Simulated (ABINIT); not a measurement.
Two runs on TiO2 (Anatase).

It takes space group I4_1/amd (No. 141, tetragonal). The conventional cell has a = 3.784 Å, b = 3.784 Å, c = 9.515 Å, α = 90.00°, β = 90.00°, γ = 90.00°. Nearest to Ti lie 6 O at 1.93 to 1.98 Å. Nearest to O lie 3 Ti at 1.93 to 1.98 Å. Farther neighbours and most contacts between anions are not listed.

```cif
data_structure
_symmetry_space_group_name_H-M 'P 1'
_symmetry_Int_Tables_number 1
_cell_length_a 5.4582
_cell_length_b 5.4582
_cell_length_c 5.4582
_cell_angle_alpha 139.435
_cell_angle_beta 139.435
_cell_angle_gamma 58.713
_cell_volume 68.13
loop_
_atom_site_label
_atom_site_type_symbol
_atom_site_fract_x
_atom_site_fract_y
_atom_site_fract_z
_atom_site_occupancy
Ti1 Ti 0.00000 0.00000 0.00000 1
Ti2 Ti 0.75000 0.25000 0.50000 1
O3 O 0.20810 0.20810 0.00000 1
O4 O 0.95810 0.45810 0.50000 1
O5 O 0.54190 0.04190 0.50000 1
O6 O 0.79190 0.79190 0.00000 1
```

The cell and positions come from the Crystallography Open Database and are kept as given unless a step says otherwise.

The first (ABINIT, G0W0 on LDA, norm-conserving files, 4×4×4 mesh, 117 bands, screening to 106.1 eV, Godby-Needs plasmon pole) moved the gap on the mesh from 2.09 eV to 3.74 eV.

Question: What gap does the second give (ABINIT, evGW0 on LDA, norm-conserving files, 4×4×4 mesh, 117 bands, screening to 106.1 eV, Godby-Needs plasmon pole, carried to self-consistency)?

4.07 eV, that is +0.33 eV from the first. Updating the levels in G widens the gap a little.

Wall times in the study that this comes from, which may hold more runs than are used here (ABINIT, LDA, TiO2, 6 atoms, cutoff 38 Ha), all on 4 MPI ranks of Arm Neoverse V1, shared host:

| run | k-mesh | bands | screening cutoff | frequencies | runs | wall time |
| --- | --- | --- | --- | --- | --- | --- |
| SCF | 8×8×8 | – | – | – | 1 | 3.9 min |
| states at fixed density | 4×4×4 | 127 | – | – | 1 | 1.8 min |
| screening | 4×4×4 | 117 | 3.9 Ha | plasmon pole | 1 | 27 min |
| G0W0 self-energy | 4×4×4 | 117 | 3.9 Ha | plasmon pole | 1 | 82 s |
| evGW0 self-energy, one cycle | 4×4×4 | 117 | 3.9 Ha | plasmon pole | 3 | 24 to 25 min each |

Each time is that of one step. Some steps read the files of earlier runs, which need not all be listed here.

[Paths, hosts, dates, memory and timing lines, banners, echoed tables and standing remarks are left out of the program output.]

[Logs are printed without paths, hosts, clocks, repeated set-up lines and the standing remarks that a program may print on its own settings, such as how far it seeks lower states.]

[Runs of the session that timed out or met a known fault of the program may be left out.]

[Hosts, paths, dates, database ids (printed as entryN), source tags and the programs' standing remarks are cut or masked in the printed files.]

[G0W0 gaps are taken among the corrected bands and points alone; a level outside them can change the order at an edge.]

[Where the unnamed code stands beside ABINIT at settings called matched, ABINIT's density can come from a denser mesh and the files from another edition; pairs whose starting gaps differed by over 0.03 eV were left out, so agreement reads better than it is.]
